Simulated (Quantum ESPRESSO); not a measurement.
# Bands by layer and vacuum level of monolayer Sc2CCl2, part 2 of 9

How far below the vacuum do the levels of monolayer Sc2CCl2 lie, and where along the normal do they sit?

Quantum ESPRESSO 7.5; DFT, PBEsol, plane waves, ultrasoft GBRV pseudopotentials, scalar-relativistic.

So far, gap on the k-mesh (eV): step 2 (the crystal that the slab is cut from) 0.821.

**3. Relaxing the atoms**

System of this step: Sc2CCl2. The cell holds 5 atoms: 2 Cl, 2 Sc and 1 C. Its edges and angles: a = 3.444 Å, b = 3.444 Å, c = 20.791 Å, α = 90.0°, β = 90.0°, γ = 120.0°. It derives from Sc2CCl2. How the cell was made: sheets cut from a layered crystal; 1 sheet. Regions: L1, 1 atom (1 Cl); L2, 1 atom (1 Sc); L3, 1 atom (1 C); in, 1 atom (1 Sc); rest, 1 atom (1 Cl). Vacuum lies along c.

The cut or typed positions aren't at rest, and spectra shift with geometry, so the relaxation comes first. A dispersion term is on.

Input file relax.in:

```
&control
  calculation = 'vc-relax'
  prefix = 'pes'
  outdir = './tmp'
  pseudo_dir = './pp'
  tprnfor = .true.
  nstep = 45
  forc_conv_thr = 0.00117
/
&system
  ibrav = 0
  nat = 5
  ntyp = 3
  ecutwfc = 40.0
  ecutrho = 200.0
  occupations = 'smearing'
  nbnd = 28
  smearing = 'fd'
  degauss = 0.00147
  vdw_corr = 'dft-d3'
  dftd3_version = 4
/
&electrons
  conv_thr = 3e-08
  mixing_beta = 0.3
  electron_maxstep = 120
  mixing_mode = 'local-TF'
/
&ions
/
&cell
  cell_dofree = '2Dxy'
/
ATOMIC_SPECIES
Cl 35.4500 cl_pbesol_v1.4.uspp.F.UPF
Sc 44.9559 sc_pbesol_v1.uspp.F.UPF
C 12.0110 c_pbesol_v1.2.uspp.F.UPF
CELL_PARAMETERS angstrom
 3.443929292 0.000000000 0.000000000
 -1.721964646 2.982530256 0.000000000
 0.000000000 0.000000000 20.791038569
ATOMIC_POSITIONS crystal
Cl 0.333333333 0.666666667 0.639267660
Sc 0.666666667 0.333333333 0.559165816
C 0.000000000 0.000000000 0.500000000
Sc 0.333333333 0.666666667 0.440834184
Cl 0.666666667 0.333333333 0.360732340
K_POINTS automatic
6 6 1 0 0 0
```

The run is started by

```
OMP_NUM_THREADS=1 mpirun -n 4 pw.x -nk 4 -in relax.in > relax.out
```

Log:

```text
[banner, memory and clock lines left out]
Program PWSCF v.7.5 starts

          URL

     Message from routine setup:
     using ibrav=0 with symmetry is DISCOURAGED, use correct ibrav instead

     G-vector sticks info

     bravais-lattice index     =            0
     lattice parameter (alat)  =       6.5081  a.u.
     unit-cell volume          =    1441.1589 (a.u.)^3
     number of atoms/cell      =            5
     number of atomic types    =            3
     number of electrons       =        40.00
     number of Kohn-Sham states=           28
     kinetic-energy cutoff     =      40.0000  Ry
     charge density cutoff     =     200.0000  Ry
     scf convergence threshold =      3.0E-08
     mixing beta               =       0.3000
     number of iterations used =            8  local-TF  mixing
     energy convergence thresh.=      1.0E-04
     force convergence thresh. =      1.2E-03
     press convergence thresh. =      5.0E-01
     Exchange-correlation= SLA  PW   PSX  PSC
                           (   1   4  10   8   0   0   0)
     nstep                     =           45

     celldm(1)=   6.508083  celldm(2)=   0.000000  celldm(3)=   0.000000
     celldm(4)=   0.000000  celldm(5)=   0.000000  celldm(6)=   0.000000

     crystal axes: (cart. coord. in units of alat)
               a(1) = (   1.000000   0.000000   0.000000 )
               a(2) = (  -0.500000   0.866025   0.000000 )
               a(3) = (   0.000000   0.000000   6.037011 )

     reciprocal axes: (cart. coord. in units 2 pi/alat)
               b(1) = (  1.000000  0.577350 -0.000000 )
               b(2) = (  0.000000  1.154701  0.000000 )
               b(3) = (  0.000000 -0.000000  0.165645 )

     PseudoPot. # 1 for Cl read from file:
     ./pp/cl_pbesol_v1.4.uspp.F.UPF
     Pseudo is Ultrasoft + core correction, Zval =  7.0
     Generated by new atomic code, or converted to UPF format
     Using radial grid of  909 points,  6 beta functions with:
                l(1) =   0
                l(2) =   0
                l(3) =   1
                l(4) =   1
                l(5) =   2
                l(6) =   2
     Q(r) pseudized with  8 coefficients,  rinner =    1.300   1.300   1.300
                                                       1.300   1.300

     PseudoPot. # 2 for Sc read from file:
     ./pp/sc_pbesol_v1.uspp.F.UPF
     Pseudo is Ultrasoft + core correction, Zval = 11.0
     Generated by new atomic code, or converted to UPF format
     Using radial grid of  849 points,  6 beta functions with:
                l(1) =   0
                l(2) =   0
                l(3) =   1
                l(4) =   1
                l(5) =   2
                l(6) =   2
     Q(r) pseudized with  6 coefficients,  rinner =    1.200   1.200   1.200
                                                       1.200   1.200

     PseudoPot. # 3 for C  read from file:
     ./pp/c_pbesol_v1.2.uspp.F.UPF
     Pseudo is Ultrasoft + core correction, Zval =  4.0
     Generated by new atomic code, or converted to UPF format
     Using radial grid of  721 points,  4 beta functions with:
                l(1) =   0
                l(2) =   0
                l(3) =   1
                l(4) =   1
     Q(r) pseudized with  8 coefficients,  rinner =    1.100   1.100   1.100

     atomic species   valence    mass     pseudopotential
     Cl                7.00    35.45000     Cl( 1.00)
     Sc               11.00    44.95590     Sc( 1.00)
     C                 4.00    12.01100     C ( 1.00)

     12 Sym. Ops., with inversion, found

   Cartesian axes

     site n.     atom                  positions (alat units)
         1        Cl     tau(   1) = (  -0.0000000   0.5773503   3.8592658  )
         2        Sc     tau(   2) = (   0.5000000   0.2886751   3.3756901  )
         3        C      tau(   3) = (   0.0000000   0.0000000   3.0185054  )
         4        Sc     tau(   4) = (  -0.0000000   0.5773503   2.6613208  )
         5        Cl     tau(   5) = (   0.5000000   0.2886751   2.1777451  )

     DFT-D3 Dispersion Correction (3-body terms):
       Reference C6 values for interpolation:

         atom   Coordination number   C6
         C          0.000            98.23
         C          0.987            86.49
         C          1.998            58.72
         C          2.999            51.56
         C          3.984            36.41
         Cl         0.000           184.69
         Cl         0.997           180.80
         Sc         0.000          3044.94
         Sc         1.863           649.01
         Sc         2.900           627.97

       Values used:

         atom   Coordination number  R0_AB[au]  C6      C8
         Cl         3.090            2.933    180.80   7543.49
         Sc        12.221            3.676    627.97  82273.04
         C          5.781            2.750     36.41   1053.14
         Sc        12.221            3.676    627.97  82273.04
         Cl         3.090            2.933    180.80   7543.49

         Molecular C6 ( Ry / a.u.^6 ) =      6755.45

     number of k points=     7  Fermi-Dirac smearing, width (Ry)=  0.0015
                       cart. coord. in units 2pi/alat
        k(    1) = (   0.0000000   0.0000000   0.0000000), wk =   0.0555556
        k(    2) = (   0.0000000   0.1924501   0.0000000), wk =   0.3333333
        k(    3) = (   0.0000000   0.3849002   0.0000000), wk =   0.3333333
        k(    4) = (   0.0000000  -0.5773503   0.0000000), wk =   0.1666667
        k(    5) = (   0.1666667   0.2886751   0.0000000), wk =   0.3333333
        k(    6) = (   0.1666667   0.4811252   0.0000000), wk =   0.6666667
        k(    7) = (   0.3333333   0.5773503   0.0000000), wk =   0.1111111

     Dense  grid:    68967 G-vectors     FFT dimensions: (  30,  30, 180)

     Smooth grid:    49173 G-vectors     FFT dimensions: (  27,  27, 160)

     Check: negative core charge=   -0.000002

     Initial potential from superposition of free atoms

     starting charge      39.9954, renormalised to      40.0000

     negative rho (up, down):  3.117E-02 0.000E+00
     Starting wfcs are   38 randomized atomic wfcs

     per-process dynamical memory:    71.5 Mb

     Self-consistent Calculation

     iteration #  1     ecut=    40.00 Ry     beta= 0.30
     Davidson diagonalization with overlap
     ethr =  1.00E-02,  avg # of iterations =  2.0

     negative rho (up, down):  3.066E-02 0.000E+00

     total energy              =    -267.11191259 Ry
     estimated scf accuracy    <       1.32104347 Ry

     iteration #  2     ecut=    40.00 Ry     beta= 0.30
     Davidson diagonalization with overlap
[...]
C          0.987            86.49
         C          1.998            58.72
         C          2.999            51.56
         C          3.984            36.41
         Cl         0.000           184.69
         Cl         0.997           180.80
         Sc         0.000          3044.94
         Sc         1.863           649.01
         Sc         2.900           627.97

       Values used:

         atom   Coordination number  R0_AB[au]  C6      C8
         Cl         3.173            2.933    180.80   7543.49
         Sc        12.835            3.676    627.97  82273.04
         C          5.871            2.750     36.41   1053.14
         Sc        12.835            3.676    627.97  82273.04
         Cl         3.173            2.933    180.80   7543.49

         Molecular C6 ( Ry / a.u.^6 ) =      6755.45

     number of k points=     7  Fermi-Dirac smearing, width (Ry)=  0.0015
                       cart. coord. in units 2pi/alat
        k(    1) = (   0.0000000   0.0000000   0.0000000), wk =   0.0555556
        k(    2) = (  -0.0000000   0.1962095   0.0000000), wk =   0.3333333
        k(    3) = (  -0.0000000   0.3924191   0.0000000), wk =   0.3333333
        k(    4) = (   0.0000000  -0.5886286   0.0000000), wk =   0.1666667
        k(    5) = (   0.1699224   0.2943143   0.0000000), wk =   0.3333333
        k(    6) = (   0.1699224   0.4905238   0.0000000), wk =   0.6666667
        k(    7) = (   0.3398449   0.5886286   0.0000000), wk =   0.1111111

     Dense  grid:    66315 G-vectors     FFT dimensions: (  30,  30, 180)

     Smooth grid:    47217 G-vectors     FFT dimensions: (  25,  25, 160)

     Check: negative core charge=   -0.000002

     Initial potential from superposition of free atoms

     starting charge      39.9954, renormalised to      40.0000

[...]
Starting wfcs are   38 randomized atomic wfcs

     per-process dynamical memory:    71.0 Mb

     Self-consistent Calculation

[...]
total energy              =    -267.03281144 Ry
[...]
iteration # 14     ecut=    40.00 Ry     beta= 0.30
     Davidson diagonalization with overlap
     ethr =  2.05E-07,  avg # of iterations =  1.9

[...]
total energy              =    -267.03281447 Ry
     estimated scf accuracy    <       0.00001453 Ry

     iteration # 15     ecut=    40.00 Ry     beta= 0.30
     Davidson diagonalization with overlap
     ethr =  3.63E-08,  avg # of iterations =  3.7

[...]
total energy              =    -267.03281840 Ry
     estimated scf accuracy    <       0.00000052 Ry

     iteration # 16     ecut=    40.00 Ry     beta= 0.30
     Davidson diagonalization with overlap
     ethr =  1.30E-09,  avg # of iterations =  3.6

     negative rho (up, down):  3.086E-02 0.000E+00

     total energy              =    -267.03281856 Ry
     estimated scf accuracy    <       0.00000015 Ry

     iteration # 17     ecut=    40.00 Ry     beta= 0.30
     Davidson diagonalization with overlap
     ethr =  3.65E-10,  avg # of iterations =  2.9

     negative rho (up, down):  3.084E-02 0.000E+00

     total energy              =    -267.03281859 Ry
     estimated scf accuracy    <       0.00000002 Ry

     iteration # 18     ecut=    40.00 Ry     beta= 0.30
     Davidson diagonalization with overlap
     ethr =  4.28E-11,  avg # of iterations =  4.9

     negative rho (up, down):  3.083E-02 0.000E+00

     total energy              =    -267.03281859 Ry
     estimated scf accuracy    <       0.00000001 Ry

     iteration # 19     ecut=    40.00 Ry     beta= 0.30
     Davidson diagonalization with overlap
     ethr =  3.27E-11,  avg # of iterations =  3.6

     negative rho (up, down):  3.084E-02 0.000E+00

     total energy              =    -267.03281858 Ry
     estimated scf accuracy    <          3.0E-09 Ry

     iteration # 20     ecut=    40.00 Ry     beta= 0.30
     Davidson diagonalization with overlap
     ethr =  7.55E-12,  avg # of iterations =  3.9

     negative rho (up, down):  3.083E-02 0.000E+00

     total energy              =    -267.03281858 Ry
     estimated scf accuracy    <          6.1E-10 Ry

     iteration # 21     ecut=    40.00 Ry     beta= 0.30
     Davidson diagonalization with overlap
     ethr =  1.53E-12,  avg # of iterations =  2.0

     negative rho (up, down):  3.083E-02 0.000E+00

     End of self-consistent calculation

          k = 0.0000 0.0000 0.0000 (  5899 PWs)   bands (ev):

[...]
3.9084   3.9582   3.9582   4.0321

          k =-0.0000 0.1962 0.0000 (  5971 PWs)   bands (ev):

[...]
3.8907   4.0209   4.2682   4.9164

          k =-0.0000 0.3924 0.0000 (  5921 PWs)   bands (ev):

[...]
4.2695   4.3380   4.7702   5.8198

          k = 0.0000-0.5886 0.0000 (  5918 PWs)   bands (ev):

[...]
4.7410   4.7540   4.9864   5.4951

          k = 0.1699 0.2943 0.0000 (  5933 PWs)   bands (ev):

[...]
-15.3144 -15.3061  -8.3725  -4.2002  -4.1853  -4.0904  -3.8625  -2.9770
    -2.9382  -1.3453  -0.9664  -0.6815   1.9923   2.4058   3.7764   4.0783
     4.2411   4.4253   4.4348   5.6644

          k = 0.1699 0.4905 0.0000 (  5908 PWs)   bands (ev):

   -48.0454 -48.0269 -27.0210 -26.9790 -26.8646 -26.7988 -26.7458 -26.7150
   -15.0638 -15.0622  -7.9804  -4.9560  -4.8511  -3.8457  -3.7304  -3.4852
    -3.4405  -1.8056  -1.0138  -0.8298   1.7119   3.2827   4.0206   4.4002
     4.4502   4.8798   5.0969   5.8220

          k = 0.3398 0.5886 0.0000 (  5922 PWs)   bands (ev):

   -48.0323 -48.0323 -26.9638 -26.9638 -26.9609 -26.8197 -26.7439 -26.7439
   -14.9779 -14.9779  -7.8392  -4.5871  -4.5869  -4.3498  -4.3498  -3.6420
    -3.6420  -1.6531  -1.6531  -0.7149   2.9342   3.3004   3.3004   4.3362
     4.4588   4.4588   5.6448   5.9886

     the Fermi energy is     0.2827 ev

!    total energy              =    -267.03281858 Ry
     estimated scf accuracy    <          1.7E-10 Ry
     smearing contrib. (-TS)   =      -0.00000000 Ry
     internal energy E=F+TS    =    -267.03281858 Ry

     The total energy is F=E-TS. E is the sum of the following terms:
     one-electron contribution =   -1741.06790501 Ry
     hartree contribution      =     873.20131623 Ry
     xc contribution           =     -48.91470548 Ry
     ewald contribution        =     649.82441851 Ry
     DFT-D3 Dispersion         =      -0.07594282 Ry

     convergence has been achieved in  21 iterations

     negative rho (up, down):  3.083E-02 0.000E+00

     Forces acting on atoms (cartesian axes, Ry/au):

     atom    1 type  1   force =     0.00000000    0.00000000    0.00090334
     atom    2 type  2   force =    -0.00000000   -0.00000000    0.00024585
     atom    3 type  3   force =    -0.00000000    0.00000000    0.00000000
     atom    4 type  2   force =     0.00000000   -0.00000000   -0.00024585
     atom    5 type  1   force =    -0.00000000   -0.00000000   -0.00090334

     Total force =     0.001324     Total SCF correction =     0.000010

     Computing stress (Cartesian axis) and pressure

     negative rho (up, down):  3.083E-02 0.000E+00
          total   stress  (Ry/bohr**3)                   (kbar)     P=       -0.03
  -0.00000224   0.00000000  -0.00000000           -0.33        0.00       -0.00
  -0.00000000  -0.00000224  -0.00000000           -0.00       -0.33       -0.00
   0.00000000   0.00000000   0.00000377            0.00        0.00        0.55

     XML data file, charge density, pseudopotentials, collected wavefunctions

                                        0.00s GPU  (     955 calls)

Note: The following floating-point exceptions are signalling: IEEE_UNDERFLOW_FLAG IEEE_DENORMAL
Note: The following floating-point exceptions are signalling: IEEE_UNDERFLOW_FLAG IEEE_DENORMAL
Note: The following floating-point exceptions are signalling: IEEE_UNDERFLOW_FLAG IEEE_DENORMAL
Note: The following floating-point exceptions are signalling: IEEE_UNDERFLOW_FLAG IEEE_DENORMAL
```

It took 3.2 min on 4 MPI ranks of Intel Xeon Platinum 8259CL at 2.50GHz (Skylake/Cascade Lake), shared host; 13 min of CPU time.

Step by step:

```
step  energy less that of the first step (eV)  largest force (eV/Å)  volume (Å³)
   1                                   0.0000                0.2803       213.56
   2                                  -0.0224                0.2204       212.00
   3                                  -0.0417                0.1559       210.29
   4                                  -0.0601                0.0594       207.74
   5                                  -0.0654                0.0297       205.39
   6                                  -0.0654                0.0234       205.45
   7                                  -0.0630                0.0232       205.45
```

```
cell as run  before  after  change
      a (Å)   3.444  3.378  -1.9 %
      b (Å)   3.444  3.378  -1.9 %
```

The atoms that moved most (Å, along periodic axes as changes of fractional coordinates times the final cell, across vacuum about the mean position):

```
atom     dx     dy      dz  length
 Cl1  0.000  0.000  -0.027   0.027
 Cl5  0.000  0.000   0.027   0.027
 Sc2  0.000  0.000  -0.012   0.012
 Sc4  0.000  0.000   0.012   0.012
```

Final coordinates:

```xyz
5
Lattice="3.3779 0.0000 0.0000 -1.6890 2.9254 0.0000 0.0000 0.0000 20.7910" Properties=species:S:1:pos:R:3
Cl    0.0000    1.9503   13.2639
Sc    1.6890    0.9751   11.6134
C     0.0000    0.0000   10.3955
Sc    0.0000    1.9503    9.1776
Cl    1.6890    0.9751    7.5272
```

A gap read on the k-mesh alone can miss the band edges.

Numbers from this step:

* free energy: -3633.1666 eV
* Fermi energy: 0.2827 eV
* pressure: -0.003 GPa
* gap on the k-mesh: 0.7511 eV

The relaxation ends with a largest force of 0.023 eV/Å.

(Continued in part 3 of 9.)

[Logs are printed without paths, hosts, clocks, repeated set-up lines and the standing remarks that a program may print on its own settings, such as how far it seeks lower states.]

[Hosts, paths, dates, database ids (printed as entryN), source tags and the programs' standing remarks are cut or masked in the printed files.]

[Maps of the electrostatic potential energy from the unnamed code leave out the sawtooth potential of an applied field or a dipole correction, so their vacuum need not be flat; work functions include it.]
